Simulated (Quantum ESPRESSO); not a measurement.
# Core-hole calculation of the O K edge in LiCuO2 (Pnnm), part 2 of 4

What does one-electron theory with a core hole give for the O K edge of LiCuO2 (Pnnm)?

Quantum ESPRESSO 7.5; X-ray absorption near-edge structure, plane-wave PAW PBEsol+U, one-electron final states by a Lanczos continued fraction.

So far. Step 2 (Ground state of the crystal): The mesh shows a gap of 0.85 eV, so the hole is first treated in a charged cell, without the excited electron. Step 3 (Spectrum without a core hole, O atom 3): Main maxima below 24 eV (height): 0.4 eV (3.25), 10.4 eV (2.45), 11.6 eV (2.05), 16.8 eV (1.05), 19.5 eV (0.70) and 23.9 eV (0.71). A K edge sees empty p states; the first features are O p mixed into the empty d states of the Cu neighbours, and the broad ones above probably into the cations' higher empty bands.

**6. The atom with a core hole**

Level of this step: all-electron atom with a core hole and its PAW potential, PBEsol, scalar-relativistic (Quantum ESPRESSO).

The frozen core must hold the hole, so the absorber gets a data set of its own.

Contents of O.pbesol-n-kjpaw-1sch.ld1.in:

```
&input
   title='O', zed=8., rel=1, iswitch=3, dft='PBESOL',
   config='1s1 2s2 2p5'
/
&inputp
   file_pseudopw='O.pbesol-n-kjpaw-1sch.UPF', author='',
   lpaw=.true.,
   pseudotype=3,
   lloc=-1,
   rcloc=1.1,
   which_augfun='PSQ',
   rmatch_augfun_nc=.true.,
   nlcc=.true.,
   new_core_ps=.true.,
   rcore=0.7,
   tm=.true.,
   zval=7,
   lgipaw_reconstruction=.true., use_paw_as_gipaw=.true.
/
4
2S  1  0  2.00  0.00  1.00  1.30  0.0
2S  1  0  0.00  1.00  1.00  1.30  0.0
2P  2  1  5.00  0.00  0.90  1.35  0.0
2P  2  1  0.00  0.05  0.90  1.35  0.0
```

On the command line:

```console
ld1.x < O.pbesol-n-kjpaw-1sch.ld1.in > O.pbesol-n-kjpaw-1sch.ld1.out
```

What it wrote:

```text
     [... banner and references ...]
PAW data will be used for GIPAW calculation
     --------------------------- All-electron run ----------------------------

     O
     scalar relativistic calculation

     atomic number is  8.00
     dft =PBESOL   lsd =0 sic =0 latt =0  beta=0.20 tr2=1.0E-14
     Exchange-correlation= PBESOL
                           (   1   4  10   8   0   0   0)
     mesh =1095 r(mesh) =  99.04343 a.u. xmin = -7.00 dx = 0.01250
     1 Ry =  13.60569312 eV, c = 137.03599908

     n l     nl                  e(Ry)          e(Ha)          e(eV)
     1 0     1S 1( 1.00)       -42.0918       -21.0459      -572.6886
     2 0     2S 1( 2.00)        -1.9341        -0.9671       -26.3152
     2 1     2P 1( 5.00)        -0.8492        -0.4246       -11.5534

     final scf error:  7.9E-15 reached in  21 iterations

     Etot =    -110.333738 Ry,     -55.166869 Ha,   -1501.166979 eV

     Ekin =     109.962805 Ry,      54.981402 Ha,    1496.120178 eV
     Encl =    -271.267939 Ry,    -135.633970 Ha,   -3690.788338 eV
     Eh   =      64.057535 Ry,      32.028767 Ha,     871.547163 eV
     Exc  =     -13.086138 Ry,      -6.543069 Ha,    -178.045982 eV

     normalization and overlap integrals

     s(1S/1S) =  1.000000  <r> =   0.1927  <r2> =    0.0500  r(max) =   0.1266
     s(1S/2S) = -0.000242
     s(2S/2S) =  1.000000  <r> =   1.0681  <r2> =    1.3914  r(max) =   0.8151
     s(2P/2P) =  1.000000  <r> =   1.0976  <r2> =    1.6046  r(max) =   0.7104

     ------------------------ End of All-electron run ------------------------

     --------------------- Generating PAW atomic setup --------------------

      Generating local potential from pseudized AE potential:
      Matching radius rcloc =   1.1000

[...]
(   1   4  10   8   0   0   0)
     mesh =1095 r(mesh) =  99.04343 a.u. xmin = -7.00 dx = 0.01250
     1 Ry =  13.60569312 eV, c = 137.03599908

     n l     nl                  e(Ry)          e(Ha)          e(eV)
[...]
final scf error:  7.9E-15 reached in  21 iterations

     Etot =    -110.333738 Ry,     -55.166869 Ha,   -1501.166979 eV

     Ekin =     109.962805 Ry,      54.981402 Ha,    1496.120178 eV
     Encl =    -271.267939 Ry,    -135.633970 Ha,   -3690.788338 eV
     Eh   =      64.057535 Ry,      32.028767 Ha,     871.547163 eV
     Exc  =     -13.086138 Ry,      -6.543069 Ha,    -178.045982 eV

     normalization and overlap integrals

     s(1S/1S) =  1.000000  <r> =   0.1927  <r2> =    0.0500  r(max) =   0.1266
     s(1S/2S) = -0.000242
     s(2S/2S) =  1.000000  <r> =   1.0681  <r2> =    1.3914  r(max) =   0.8151
     s(2P/2P) =  1.000000  <r> =   1.0976  <r2> =    1.6046  r(max) =   0.7104

     ------------------------ End of All-electron run ------------------------

     ---------------------- Testing the pseudopotential ----------------------

     O
     scalar relativistic calculation

     atomic number is  8.00   valence charge is  7.00
     dft = SLA  PW   PSX  PSC   lsd =0 sic =0 latt =0  beta=0.20 tr2=1.0E-14
     mesh =1095 r(mesh) =  99.04343 xmin = -7.00 dx = 0.01250

     n l     nl             e AE (Ry)        e PS (Ry)    De AE-PS (Ry)
     1 0     2S   1( 2.00)       -1.93413       -1.93414        0.00000
     2 1     2P   1( 5.00)       -0.84916       -0.84916        0.00001

     eps = 4.7E-15  iter =  4

     Etot =    -110.333738 Ry,     -55.166869 Ha,   -1501.166979 eV
     Etotps =   -51.199817 Ry,     -25.599909 Ha,    -696.609003 eV

     Ekin =      48.281940 Ry,      24.140970 Ha,     656.909257 eV
     Encl =    -128.188770 Ry,     -64.094385 Ha,   -1744.097060 eV
     Ehrt =      41.793146 Ry,      20.896573 Ha,     568.624721 eV
     Ecxc =     -13.086134 Ry,      -6.543067 Ha,    -178.045921 eV
     (Ecc =      -0.074215 Ry,      -0.037107 Ha,      -1.009745 eV)

     ---------------------- End of pseudopotential test ----------------------
```

Run time: 0.65 s. Hardware: 1 MPI rank of Arm Neoverse V1, shared host; peak memory 0.12 GiB.

Removing the core electron and adding it to the valence shell costs the free atom 532.9 eV.

**7. Supercell with FCH, O atom 3**

The holes are 5.5 Å apart. The excited electron is left out and a uniform background balances the charge.

Contents of scf.in:

```
&control
   calculation='scf', prefix='x', pseudo_dir='../pp', outdir='tmp', tprnfor=.true.
/
&system
   ibrav=0, nat=16, ntyp=5, nbnd=64
   ecutwfc=50, ecutrho=360
   occupations='smearing', smearing='gaussian', degauss=0.003
   tot_charge=1
   nspin=2
   starting_magnetization(1)=0.10
   starting_magnetization(2)=-0.10
/
&electrons
   conv_thr=1.6e-07, electron_maxstep=120
   mixing_beta=0.3, mixing_mode='local-TF'
/
ATOMIC_SPECIES
Cu 1.0 Cu.pbesol-dn-kjpaw.UPF
Cu2 1.0 Cu.pbesol-dn-kjpaw.UPF
O0 1.0 O.pbesol-n-kjpaw-1sch.UPF
O 1.0 O.pbesol-n-kjpaw.UPF
Li 1.0 Li.pbesol-sl-kjpaw.UPF
CELL_PARAMETERS angstrom
  0.00000000 0.00000000 5.51236200
  5.14939400 0.00000000 2.75618100
  0.00000000 5.33807800 2.75618100
ATOMIC_POSITIONS crystal
Cu   0.50000000 0.50000000 0.50000000
Cu   0.00000000 0.50000000 0.50000000
Cu2  0.25000000 0.00000000 0.00000000
Cu2  0.75000000 0.00000000 0.00000000
O0   0.91999200 0.30360100 0.35641500
O    0.41999200 0.30360100 0.35641500
O    0.52640700 0.80360100 0.14358500
O    0.02640700 0.80360100 0.14358500
O    0.58000800 0.69639900 0.64358500
O    0.08000800 0.69639900 0.64358500
O    0.47359300 0.19639900 0.85641500
O    0.97359300 0.19639900 0.85641500
Li   0.00000000 0.50000000 0.00000000
Li   0.50000000 0.50000000 0.00000000
Li   0.75000000 0.00000000 0.50000000
Li   0.25000000 0.00000000 0.50000000
K_POINTS automatic
4 4 4 0 0 0
HUBBARD (ortho-atomic)
U Cu-3d 5
U Cu2-3d 5
```

On the command line:

```console
OMP_NUM_THREADS=1 mpirun --oversubscribe --bind-to none -np 4 pw.x -nk 4 -in scf.in > scf.out
```

What it wrote:

```text
     [... banner and references ...]
[banner, memory and clock lines left out]
using ibrav=0 with symmetry is DISCOURAGED, use correct ibrav instead

     G-vector sticks info

     bravais-lattice index     =            0
     lattice parameter (alat)  =      10.4169  a.u.
     unit-cell volume          =    1022.5284 (a.u.)^3
     number of atoms/cell      =           16
     number of atomic types    =            5
     number of electrons       =       104.00
     number of Kohn-Sham states=           64
     kinetic-energy cutoff     =      50.0000  Ry
     charge density cutoff     =     360.0000  Ry
     scf convergence threshold =      1.6E-07
     mixing beta               =       0.3000
     number of iterations used =            8  local-TF  mixing
     Exchange-correlation= SLA  PW   PSX  PSC
                           (   1   4  10   8   0   0   0)
     Hubbard projectors: ortho-atomic
     Hubbard parameters of DFT+U (Dudarev formulation) in eV:
     U(Cu-3d) =  5.0000
     U(Cu2-3d) =  5.0000

     Internal variables: lda_plus_u =T, lda_plus_u_kind = 0

     Internal variables: orbital_resolved =F, hub_pot_fix =F, apply_U = F

     celldm(1)=  10.416854  celldm(2)=   0.000000  celldm(3)=   0.000000
     celldm(4)=   0.000000  celldm(5)=   0.000000  celldm(6)=   0.000000

     crystal axes: (cart. coord. in units of alat)
               a(1) = (   0.000000   0.000000   1.000000 )
               a(2) = (   0.934154   0.000000   0.500000 )
               a(3) = (   0.000000   0.968383   0.500000 )

     reciprocal axes: (cart. coord. in units 2 pi/alat)
[...]
k = 0.0000 0.0000 0.0000 (  6137 PWs)   bands (ev):

   -37.0694 -37.0623 -37.0441 -36.6408 -15.1329 -12.2174 -11.6226 -11.2295
   -11.1803 -10.9084 -10.8586 -10.7357  -1.8127  -1.8016  -0.8112  -0.7093
    -0.3924  -0.0891   0.1068   0.1812   0.3197   0.7979   0.9823   1.2319
[...]
4.9731   5.0501   5.0924   5.5705   6.1560   6.7116   6.8450   7.6034
    10.7880  13.6829  14.0592  14.2634  14.3891  14.8433  14.9791  16.0342

     [... bands of 47 further k-points ...]

     the Fermi energy is     5.7422 ev

!    total energy              =   -1241.28771584 Ry
     total all-electron energy =    -14449.973972 Ry
     estimated scf accuracy    <       0.00000015 Ry
     smearing contrib. (-TS)   =      -0.00000000 Ry
     internal energy E=F+TS    =   -1241.28771584 Ry

     The total energy is F=E-TS. E is the sum of the following terms:
     one-electron contribution =    -315.81837603 Ry
     hartree contribution      =     247.14508467 Ry
     xc contribution           =    -249.87808151 Ry
     ewald contribution        =    -504.62351710 Ry
     Hubbard energy            =       0.38518684 Ry
     one-center paw contrib.   =    -418.49801270 Ry

     total magnetization       =     0.00 Bohr mag/cell
     absolute magnetization    =     0.01 Bohr mag/cell

     convergence has been achieved in  21 iterations

     Forces acting on atoms (cartesian axes, Ry/au):

     atom    1 type  1   force =     0.02864983    0.01998932   -0.03547442
     atom    2 type  1   force =     0.02864983    0.01998932    0.03547442
     atom    3 type  2   force =    -0.01850544   -0.02174599    0.00000000
[...]
atom   15 type  5   force =    -0.00794332    0.00226644   -0.01220841
     atom   16 type  5   force =    -0.00794332    0.00226644    0.01220841

     Total force =     0.094316     Total SCF correction =     0.000492

     XML data file, charge density, pseudopotentials, collected wavefunctions
```

The job ended after 6.1 min (4 MPI ranks; peak memory 0.39 GiB).

Energy with the hole: -196601.911 eV, cores included.

(Continued in part 3 of 4.)

[Banner, clock and machine lines of the logs are left out without a mark of their own.]

[Logs are printed without paths, hosts, clocks, repeated set-up lines and the standing remarks that a program may print on its own settings, such as how far it seeks lower states.]

[Hosts, paths, dates, database ids (printed as entryN), source tags and the programs' standing remarks are cut or masked in the printed files.]

[Lists of maxima count a maximum above −3 eV only where it reaches 4 % of the highest in the window and stands out from its surroundings by 2 % of it (1.5 % where it reaches 55 %); shoulders and weaker maxima are passed over, and of the rest the first, up to two pre-edge ones and the few strongest are named.]
